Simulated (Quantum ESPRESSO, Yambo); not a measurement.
Two runs on ZnSe (Stilleite).

```xyz
2
Lattice="0.0000 2.8338 2.8338 2.8338 0.0000 2.8338 2.8338 2.8338 0.0000" Properties=species:S:1:pos:R:3 pbc="T T T"
Zn    0.0000    0.0000    0.0000
Se    1.4169    1.4169    1.4169
```

The cell and positions come from the Crystallography Open Database and are kept as given unless a step says otherwise.

The first (Yambo, G0W0 on PBE, norm-conserving files, 4×4×4 mesh, 241 bands, screening to 231.3 eV, Godby-Needs plasmon pole) moved the gap on the mesh from 1.29 eV to 2.04 eV.

**Question.** What gap does the second give (Yambo, one-shot Hartree-Fock on PBE, norm-conserving files, 4×4×4 mesh, 241 bands, static)?

7.86 eV, that is +5.82 eV from the first. Without screening, exchange opens the gap far too much.

The 4×4×4 mesh is coarse for this cell, which bears on the long-range parts of exchange and screening.

The many-body steps are scalar-relativistic: spin-orbit coupling is not in them.

Measured cost of this study's runs, whether or not they are used above (ZnSe, 2 atoms, cutoff 104 Ry), all on 8 MPI ranks of Arm Neoverse V1, shared host:

| program | run | level | k-mesh | bands | wall time |
| --- | --- | --- | --- | --- | --- |
| Quantum ESPRESSO's pw.x | SCF | PBE | 6×6×6 | – | 7.3 s |
| Quantum ESPRESSO's pw.x | states at fixed density | PBE | 4×4×4 | 559 | 77 s |

Each time is that of one step. Some steps read the files of earlier runs, which need not all be listed here.

[Paths, hosts, dates, memory and timing lines, banners, echoed tables and standing remarks are left out of the program output.]

[Logs are printed without paths, hosts, clocks, repeated set-up lines and the standing remarks that a program may print on its own settings, such as how far it seeks lower states.]

[Runs of the session that timed out or met a known fault of the program may be left out.]

[Hosts, paths, dates, database ids (printed as entryN), source tags and the programs' standing remarks are cut or masked in the printed files.]

[This study's Quantum ESPRESSO runs used version 7.5.]
